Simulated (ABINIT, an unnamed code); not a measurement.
**Quasiparticle gap of MoSe2 (P6_3/mmc) in ABINIT**

Aim: the G0W0 gap of MoSe2 (P6_3/mmc) on PBE, step by step.

Method: PBE and many-body steps on it, plane waves, in ABINIT 10.8.3.

The database entry behind the starting cell has ideal inner coordinates that were not refined, so it need not match the best structure at ambient conditions.

## (1) The structure

Symmetry: P6_3/mmc, No. 194, hexagonal system. The conventional cell has a = 3.288 Å, b = 3.288 Å, c = 12.900 Å, α = 90.00°, β = 90.00°, γ = 120.00°. Mo has 6 Se at 2.49 Å nearest. Se has 3 Mo at 2.49 Å nearest. Farther neighbours and most contacts between anions are not listed.

The cell and positions come from the Crystallography Open Database and are kept as given unless a step says otherwise.

## (2) Ground state

This step: ABINIT 10.8.3; DFT, PBE, plane waves, norm-conserving pseudopotentials.

The ground-state density comes first.

Contents of run.abi:

```
acell 3*1.0 Angstrom
rprim 
  3.287999999975 0.000000000006 0.000000000000
  -1.643999999993 2.847491527619 0.000000000000
  0.000000000000 0.000000000000 12.900000000000
ntypat 2
znucl 42 34
natom 6
typat 1 1 2 2 2 2
xred 
  0.333333333333 0.666666666667 0.250000000000
  0.666666666667 0.333333333333 0.750000000000
  0.333333333333 0.666666666667 0.625000000000
  0.666666666667 0.333333333333 0.125000000000
  0.333333333333 0.666666666667 0.875000000000
  0.666666666667 0.333333333333 0.375000000000
pp_dirpath "pseudos"
pseudos "Mo.upf, Se.upf"
ecut 39
ngkpt 6 6 2
nshiftk 1
shiftk 0 0 0
kptopt 1
chksymbreak 0
nband 53
occopt 1
tolvrs 1e-10
nstep 60
prtwf 0
optforces 0
optstress 0
indata_prefix "in"
outdata_prefix "out"
tmpdata_prefix "tmp"
```

Command:

```bash
> OMP_NUM_THREADS=1 mpirun -n 8 abinit run.abi > log
```

Numbers of over 12 decimals in the logs are rounded to 6 here.

The program printed:

```text
.Version 10.8.3 of ABINIT. v10.8.2 released Aug 2026.

 Symmetries : space group P6_3/m m c (#194); Bravais hP (primitive hexag.)
================================================================================
 Values of the parameters that define the memory need of the present run
     intxc =       0    ionmov =       0      iscf =       7    lmnmax =       6
     lnmax =       6     mgfft =     144  mpssoang =       3    mqgrid =    6854
     natom =       6  nloc_mem =       1    nspden =       1   nspinor =       1
    nsppol =       1      nsym =      24    n1xccc =    2501    ntypat =       2
    occopt =       1   xclevel =       2
-    mband =          53        mffmem =           1         mkmem =           2
       mpw =        9508          nfft =      186624          nkpt =          14
================================================================================
  Rough estimation (10% accuracy) of disk space for files :
================================================================================

--------------------------------------------------------------------------------
------------- Echo of variables that govern the present computation ------------
--------------------------------------------------------------------------------
 -outvars: echo values of preprocessed input variables --------
            acell      1.8897261259E+00  1.8897261259E+00  1.8897261259E+00 Bohr

      chksymbreak           0
             ecut      3.90000000E+01 Hartree
-          fftalg         312

              ixc     -101130
              kpt      0.00000000E+00  0.00000000E+00  0.00000000E+00
                       1.66666667E-01  0.00000000E+00  0.00000000E+00
                       3.33333333E-01  0.00000000E+00  0.00000000E+00
                       5.00000000E-01  0.00000000E+00  0.00000000E+00
                       1.66666667E-01  1.66666667E-01  0.00000000E+00
                       3.33333333E-01  1.66666667E-01  0.00000000E+00
                       3.33333333E-01  3.33333333E-01  0.00000000E+00
                       0.00000000E+00  0.00000000E+00  5.00000000E-01
                       1.66666667E-01  0.00000000E+00  5.00000000E-01
                       3.33333333E-01  0.00000000E+00  5.00000000E-01
                       5.00000000E-01  0.00000000E+00  5.00000000E-01
[...]
kptrlatt        6    0    0      0    6    0      0    0    2
          kptrlen      3.72805170E+01
P           mkmem           2
            natom           6
            nband          53
            ngfft          36      36     144
             nkpt          14
            nstep          60
             nsym          24
           ntypat           2
              occ      2.000000  2.000000  2.000000  2.000000  2.000000  2.000000
                       2.000000  2.000000  2.000000  2.000000  2.000000  2.000000
                       2.000000  2.000000  2.000000  2.000000  2.000000  2.000000
                       2.000000  2.000000  2.000000  2.000000  2.000000  2.000000
                       2.000000  2.000000  2.000000  2.000000  2.000000  2.000000
                       2.000000  2.000000  2.000000  2.000000  2.000000  2.000000
                       2.000000  2.000000  2.000000  2.000000  2.000000  2.000000
                       2.000000  2.000000  2.000000  2.000000  0.000000  0.000000
                       0.000000  0.000000  0.000000  0.000000  0.000000
        optforces           0
        optstress           0
            prtwf           0
            rprim      3.2880000000E+00  6.0000000000E-12  0.0000000000E+00
[...]
spgroup         194

           tolvrs      1.00000000E-10

             xred      3.3333333333E-01  6.6666666667E-01  2.5000000000E-01
[...]
znucl       42.00000   34.00000

================================================================================

 chkinp: Checking input parameters for consistency.

================================================================================
== DATASET  1 ==================================================================
-   mpi_nproc: 8, omp_nthreads: 1 (-1 if OMP is not activated)

--- !DatasetInfo
iteration_state: {dtset: 1, }
dimensions: {natom: 6, nkpt: 14, mband: 53, nsppol: 1, nspinor: 1, nspden: 1, mpw: 9508, }
cutoff_energies: {ecut:  39.0, pawecutdg:  -1.0, }
electrons: {nelect:   9.20000000E+01, charge:   0.00000000E+00, occopt:   1.00000000E+00, tsmear:   1.00000000E-02, }

 Real(R)+Recip(G) space primitive vectors, cartesian coordinates (Bohr,Bohr^-1):
 R(1)=  6.2134195  0.0000000  0.0000000  G(1)=  0.1609420  0.0929199  0.0000000
 R(2)= -3.1067098  5.3809791  0.0000000  G(2)=  0.0000000  0.1858398  0.0000000
 R(3)=  0.0000000  0.0000000 24.3774670  G(3)=  0.0000000  0.0000000  0.0410215
 Unit cell volume ucvol=  8.1504307E+02 bohr^3
 Angles (23,13,12)=  9.00000000E+01  9.00000000E+01  1.20000000E+02 degrees

 getcut: wavevector=  0.0000  0.0000  0.0000  ngfft=  36  36 144
         ecut(hartree)=     39.000   => boxcut(ratio)=   2.06098

--- Pseudopotential description ------------------------------------------------
- Mo Generated using ONCVPSP code by D. R. Hamann
- 42.00000  14.00000  171031                  znucl, zion, pspdat
12 -101130 2 -1 1640                          pspcod,pspxc,lmax,lloc,mmax
     nproj     2     2     2
  pspatm : epsatm=   15.95693798
         --- l  ekb(1:nproj) -->
[...]
pspatm: atomic psp has been read  and splines computed

- Se Generated using ONCVPSP code by D. R. Hamann
- 34.00000  16.00000  171031                  znucl, zion, pspdat
12 -101130 2 -1 1214                          pspcod,pspxc,lmax,lloc,mmax
     nproj     2     2     2
  pspatm : epsatm=   29.53331881
         --- l  ekb(1:nproj) -->
[...]
pspatm: atomic psp has been read  and splines computed

   1.38043379E+04                                ecore*ucvol(ha*bohr**3)
--------------------------------------------------------------------------------

_setup2: Arith. and geom. avg. npw (full set) are    9481.986    9481.974

================================================================================

--- !BeginCycle
iteration_state: {dtset: 1, }
solver: {iscf: 7, nstep: 60, nline: 4, wfoptalg: 0, }
tolerances: {tolvrs: 1.00E-10, }

     iter   Etot(hartree)      deltaE(h)  residm     vres2
 ETOT  1  -622.27073001557    -6.223E+02 1.890E+00 2.219E+03
 ETOT  2  -624.14357621120    -1.873E+00 5.393E-02 1.931E+04
 ETOT  3  -625.63339022884    -1.490E+00 8.091E-03 1.401E+02
 ETOT  4  -625.63951288630    -6.123E-03 4.632E-03 4.114E+01
 ETOT  5  -625.64117213518    -1.659E-03 1.717E-03 1.574E+00
 ETOT  6  -625.64132666885    -1.545E-04 1.686E-03 3.530E-01
 ETOT  7  -625.64134040338    -1.373E-05 5.187E-04 3.154E-03
 ETOT  8  -625.64134065710    -2.537E-07 5.926E-04 1.059E-03
 ETOT  9  -625.64134070755    -5.045E-08 2.362E-04 1.782E-05
 ETOT 10  -625.64134070905    -1.493E-09 3.048E-04 4.076E-07
 ETOT 11  -625.64134070909    -4.786E-11 1.558E-04 3.543E-08
 ETOT 12  -625.64134070911    -1.182E-11 2.136E-04 7.590E-10
 ETOT 13  -625.64134070909     1.864E-11 9.845E-05 2.279E-11

 At SCF step   13       vres2   =  2.28E-11 < tolvrs=  1.00E-10 =>converged.

--- !ResultsGS
iteration_state: {dtset: 1, }
comment   : Summary of ground state results
lattice_vectors:
- [  6.2134195,   0.0000000,   0.0000000, ]
- [ -3.1067098,   5.3809791,   0.0000000, ]
- [  0.0000000,   0.0000000,  24.3774670, ]
lattice_lengths: [   6.21342,    6.21342,   24.37747, ]
lattice_angles: [ 90.000,  90.000, 120.000, ] # degrees, (23, 13, 12)
lattice_volume:   8.1504307E+02
convergence: {deltae:  1.864E-11, res2:  2.279E-11, residm:  9.845E-05, diffor:  0.000E+00, }
etotal    :  -6.25641341E+02
entropy   :   0.00000000E+00
fermie    :   2.97627805E-01
cartesian_stress_tensor: null
pressure_GPa: null
xred      :
- [  3.3333E-01,   6.6667E-01,   2.5000E-01, Mo]
- [  6.6667E-01,   3.3333E-01,   7.5000E-01, Mo]
- [  3.3333E-01,   6.6667E-01,   6.2500E-01, Se]
- [  6.6667E-01,   3.3333E-01,   1.2500E-01, Se]
- [  3.3333E-01,   6.6667E-01,   8.7500E-01, Se]
- [  6.6667E-01,   3.3333E-01,   3.7500E-01, Se]
cartesian_forces: null
force_length_stats: {min: null, max: null, mean: null, }

 Integrated electronic density in atomic spheres:
 ------------------------------------------------
 Atom  Sphere_radius  Integrated_density
[...]
================================================================================

 ----iterations are completed or convergence reached----

 Mean square residual over all n,k,spin=   42.766E-08; max=  98.452E-06
 reduced coordinates (array xred) for    6 atoms
[...]
0.666666666667      0.333333333333      0.750000000000
       0.333333333333      0.666666666667      0.625000000000
       0.666666666667      0.333333333333      0.125000000000
       0.333333333333      0.666666666667      0.875000000000
       0.666666666667      0.333333333333      0.375000000000
 rms dE/dt=  0.0000E+00; max dE/dt=  0.0000E+00; dE/dt below (all hartree)
    1       0.000000000000      0.000000000000      0.000000000000
    2       0.000000000000      0.000000000000      0.000000000000
    3       0.000000000000      0.000000000000      0.000000000000
    4       0.000000000000      0.000000000000      0.000000000000
    5       0.000000000000      0.000000000000      0.000000000000
    6       0.000000000000      0.000000000000      0.000000000000

 cartesian coordinates (angstrom) at end:
    1     -3.67e-12     1.898328     3.225000
    2      1.644000     0.949164     9.675000
    3     -3.67e-12     1.898328     8.062500
    4      1.644000     0.949164     1.612500
    5     -3.67e-12     1.898328    11.287500
    6      1.644000     0.949164     4.837500
 length scales=  1.889726125908  1.889726125908  1.889726125908 bohr
              =  1.000000000000  1.000000000000  1.000000000000 angstroms
 prteigrs : about to open file out_EIG
 Fermi (or HOMO) energy (hartree) =   0.29763   Average Vxc (hartree)=  -0.41402
 Eigenvalues (hartree) for nkpt=  14  k points:
 kpt#   1, nband= 53, wtk=  0.01389, kpt=  0.0000  0.0000  0.0000 (reduced coord)
  -1.95544   -1.95544   -1.46665   -1.46665   -1.46665   -1.46665   -1.46663   -1.46663
  -1.46663   -1.46663   -1.46473   -1.46473   -1.46473   -1.46473   -1.46468   -1.46468
  -1.46468   -1.46468   -1.46399   -1.46398   -1.46386   -1.46386   -1.00661   -1.00661
  -0.99987   -0.99987   -0.99987   -0.99987   -0.25714   -0.24869   -0.21617   -0.20264
   0.05303    0.09042    0.17587    0.18961    0.18961    0.19008    0.19008    0.22873
   0.22873    0.23015    0.23015    0.25768    0.26549    0.29763    0.38597    0.38604
   0.38784    0.38827    0.39631    0.40254    0.40273
 prteigrs : prtvol=0 or 1, do not print more k-points.

--- !EnergyTerms
iteration_state     : {dtset: 1, }
comment             : Components of total free energy in Hartree
kinetic             :  3.58614730493065E+02
hartree             :  1.77849055872405E+02
xc                  : -1.17651504608600E+02
Ewald energy        : -3.61553296736384E+02
psp_core            :  1.69369427636008E+01
local_psp           : -5.04590820562944E+02
non_local_psp       : -1.95246447930231E+02
total_energy        : -6.25641340709088E+02
total_energy_eV     : -1.70245681734884E+04
band_energy         : -7.51788567107235E+01

== END DATASET(S) ==============================================================
================================================================================

 -outvars: echo values of variables after computation  --------
           etotal     -6.2564134071E+02
            nband          53
             nkpt          14
          spgroup         194
 [... the other variables as echoed above ...]

 Calculation completed.
```

Run time: 62 s. Hardware: 8 MPI ranks of Arm Neoverse V1, shared host; peak memory 1 GiB.

This step gave:

| Quantity | Value |
| --- | --- |
| total energy | -17024.5682 eV |
| gap | 0.8833 eV |
| k of the valence top | 0, 0, 0 |
| k of the conduction bottom | 0.1667, 0.1667, 0 |
| least direct gap | 1.376 eV |

The gap is indirect, with the least direct gap 0.49 eV higher.

## (3) Empty states on the mesh, 3×3×1 mesh, 168 bands

The sums over transitions need many empty states on a uniform mesh; this step solves for them.

Edit run.abi of step 2 so:

```diff
@@ -19,3 +19,3 @@
 ecut 39
-ngkpt 6 6 2
+ngkpt 3 3 1
 nshiftk 1
@@ -24,9 +24,10 @@
 chksymbreak 0
-nband 53
-occopt 1
-tolvrs 1e-10
+iscf -2
+irdden 1
+istwfk *1
+nband 168
+nbdbuf 14
+tolwfr 1e-09
 nstep 60
-prtwf 0
-optforces 0
-optstress 0
+prtvol 0
 indata_prefix "in"
```

The program printed:

```text
.Version 10.8.3 of ABINIT. v10.8.2 released Aug 2026.

 Symmetries : space group P6_3/m m c (#194); Bravais hP (primitive hexag.)
[... echo of the input left out ...]
== DATASET  1 ==================================================================
-   mpi_nproc: 8, omp_nthreads: 1 (-1 if OMP is not activated)
-    --> not optimal distribution: autoparal keyword recommended in input file <--

--- !DatasetInfo
iteration_state: {dtset: 1, }
dimensions: {natom: 6, nkpt: 3, mband: 168, nsppol: 1, nspinor: 1, nspden: 1, mpw: 9531, }
cutoff_energies: {ecut:  39.0, pawecutdg:  -1.0, }
electrons: {nelect:   9.20000000E+01, charge:   0.00000000E+00, occopt:   1.00000000E+00, tsmear:   1.00000000E-02, }

 Real(R)+Recip(G) space primitive vectors, cartesian coordinates (Bohr,Bohr^-1):
 R(1)=  6.2134195  0.0000000  0.0000000  G(1)=  0.1609420  0.0929199  0.0000000
 R(2)= -3.1067098  5.3809791  0.0000000  G(2)=  0.0000000  0.1858398  0.0000000
 R(3)=  0.0000000  0.0000000 24.3774670  G(3)=  0.0000000  0.0000000  0.0410215
 Unit cell volume ucvol=  8.1504307E+02 bohr^3
 Angles (23,13,12)=  9.00000000E+01  9.00000000E+01  1.20000000E+02 degrees

 getcut: wavevector=  0.0000  0.0000  0.0000  ngfft=  36  36 144
         ecut(hartree)=     39.000   => boxcut(ratio)=   2.06098

--- Pseudopotential description ------------------------------------------------
- Mo Generated using ONCVPSP code by D. R. Hamann
- 42.00000  14.00000  171031                  znucl, zion, pspdat
12 -101130 2 -1 1640                          pspcod,pspxc,lmax,lloc,mmax
     nproj     2     2     2
  pspatm : epsatm=   15.95693798
         --- l  ekb(1:nproj) -->
             0   13.833287    1.350687
             1    8.015347    1.134034
             2    2.765699    0.969071
 pspatm: atomic psp has been read  and splines computed

- Se Generated using ONCVPSP code by D. R. Hamann
- 34.00000  16.00000  171031                  znucl, zion, pspdat
12 -101130 2 -1 1214                          pspcod,pspxc,lmax,lloc,mmax
     nproj     2     2     2
  pspatm : epsatm=   29.53331881
         --- l  ekb(1:nproj) -->
[...]
pspatm: atomic psp has been read  and splines computed

--------------------------------------------------------------------------------

================================================================================
 prteigrs : about to open file out_EIG
 Non-SCF case, kpt    1 (  0.00000  0.00000  0.00000), residuals and eigenvalues=
  6.93E-10  6.90E-10  2.82E-10  3.56E-10  3.20E-10  4.79E-10  2.91E-10  9.38E-10
  3.05E-10  4.82E-10  3.24E-10  4.66E-10  6.54E-10  4.02E-10  5.14E-10  5.22E-10
  4.23E-10  7.61E-10  4.46E-10  6.10E-10  5.39E-10  4.38E-10  6.80E-10  7.04E-10
[...]
-1.9554E+00 -1.9554E+00 -1.4667E+00 -1.4667E+00 -1.4666E+00 -1.4666E+00
 -1.4666E+00 -1.4666E+00 -1.4666E+00 -1.4666E+00 -1.4647E+00 -1.4647E+00
 -1.4647E+00 -1.4647E+00 -1.4647E+00 -1.4647E+00 -1.4647E+00 -1.4647E+00
[...]
1.9820E+00  1.9935E+00  2.0790E+00  2.0790E+00  2.0863E+00  2.0939E+00
  2.1026E+00  2.1026E+00  2.1126E+00  2.1126E+00  2.1334E+00  2.1912E+00
 prteigrs : prtvol=0 or 1, do not print more k-points.

--- !ResultsGS
iteration_state: {dtset: 1, }
comment   : Summary of ground state results
lattice_vectors:
- [  6.2134195,   0.0000000,   0.0000000, ]
- [ -3.1067098,   5.3809791,   0.0000000, ]
- [  0.0000000,   0.0000000,  24.3774670, ]
lattice_lengths: [   6.21342,    6.21342,   24.37747, ]
lattice_angles: [ 90.000,  90.000, 120.000, ] # degrees, (23, 13, 12)
lattice_volume:   8.1504307E+02
convergence: {deltae:  0.000E+00, res2:  0.000E+00, residm:  9.995E-10, diffor:  0.000E+00, }
etotal    :  -6.25641341E+02
entropy   :   0.00000000E+00
fermie    :   2.97627805E-01
cartesian_stress_tensor: null
pressure_GPa: null
xred      :
- [  3.3333E-01,   6.6667E-01,   2.5000E-01, Mo]
- [  6.6667E-01,   3.3333E-01,   7.5000E-01, Mo]
- [  3.3333E-01,   6.6667E-01,   6.2500E-01, Se]
- [  6.6667E-01,   3.3333E-01,   1.2500E-01, Se]
- [  3.3333E-01,   6.6667E-01,   8.7500E-01, Se]
- [  6.6667E-01,   3.3333E-01,   3.7500E-01, Se]
cartesian_forces: null
force_length_stats: {min: null, max: null, mean: null, }

 Integrated electronic density in atomic spheres:
 ------------------------------------------------
 Atom  Sphere_radius  Integrated_density
[...]
================================================================================

 ----iterations are completed or convergence reached----

 Mean square residual over all n,k,spin=   55.196E-11; max=  99.954E-11
 reduced coordinates (array xred) for    6 atoms
[...]
0.333333333333      0.666666666667      0.875000000000
       0.666666666667      0.333333333333      0.375000000000

 cartesian coordinates (angstrom) at end:
    1     -3.67e-12     1.898328     3.225000
    2      1.644000     0.949164     9.675000
    3     -3.67e-12     1.898328     8.062500
    4      1.644000     0.949164     1.612500
    5     -3.67e-12     1.898328    11.287500
    6      1.644000     0.949164     4.837500
 length scales=  1.889726125908  1.889726125908  1.889726125908 bohr
              =  1.000000000000  1.000000000000  1.000000000000 angstroms
 prteigrs : about to open file out_EIG
 Eigenvalues (hartree) for nkpt=   3  k points:
 kpt#   1, nband=168, wtk=  0.11111, kpt=  0.0000  0.0000  0.0000 (reduced coord)
[...]
1.93994    1.94666    1.96371    1.96371    1.98199    1.99350    2.07896    2.07896
   2.08632    2.09389    2.10260    2.10262    2.11255    2.11256    2.13341    2.19115
 prteigrs : prtvol=0 or 1, do not print more k-points.

== END DATASET(S) ==============================================================
================================================================================

 -outvars: echo values of variables after computation  --------
            nband         168
             nkpt           3
          spgroup         194
 [... the other variables as echoed above ...]

 Calculation completed.
```

Elapsed: 71 s, on 8 MPI ranks; peak memory 0.72 GiB; 9.4 min of CPU time.

This step gave:

| Item | Value |
| --- | --- |
| gap | 0.8833 eV |
| k of the valence top | 0, 0, 0 |
| k of the conduction bottom | 0.3333, 0.3333, 0 |
| least direct gap | 1.376 eV |
| k points computed | 3 |
| lowest point of the top converged band, above the valence top | 42.69 eV |

On this mesh the gap is 0.883 eV.

(Part 1 of 2 ends here.)

[Paths, hosts, dates, memory and timing lines, banners, echoed tables and standing remarks are left out of the program output.]

[Logs are printed without paths, hosts, clocks, repeated set-up lines and the standing remarks that a program may print on its own settings, such as how far it seeks lower states.]

[Runs of the session that timed out or met a known fault of the program may be left out.]

[Hosts, paths, dates, database ids (printed as entryN), source tags and the programs' standing remarks are cut or masked in the printed files.]

[G0W0 gaps are taken among the corrected bands and points alone; a level outside them can change the order at an edge.]

[Where the unnamed code stands beside ABINIT at settings called matched, ABINIT's density can come from a denser mesh and the files from another edition; pairs whose starting gaps differed by over 0.03 eV were left out, so agreement reads better than it is.]
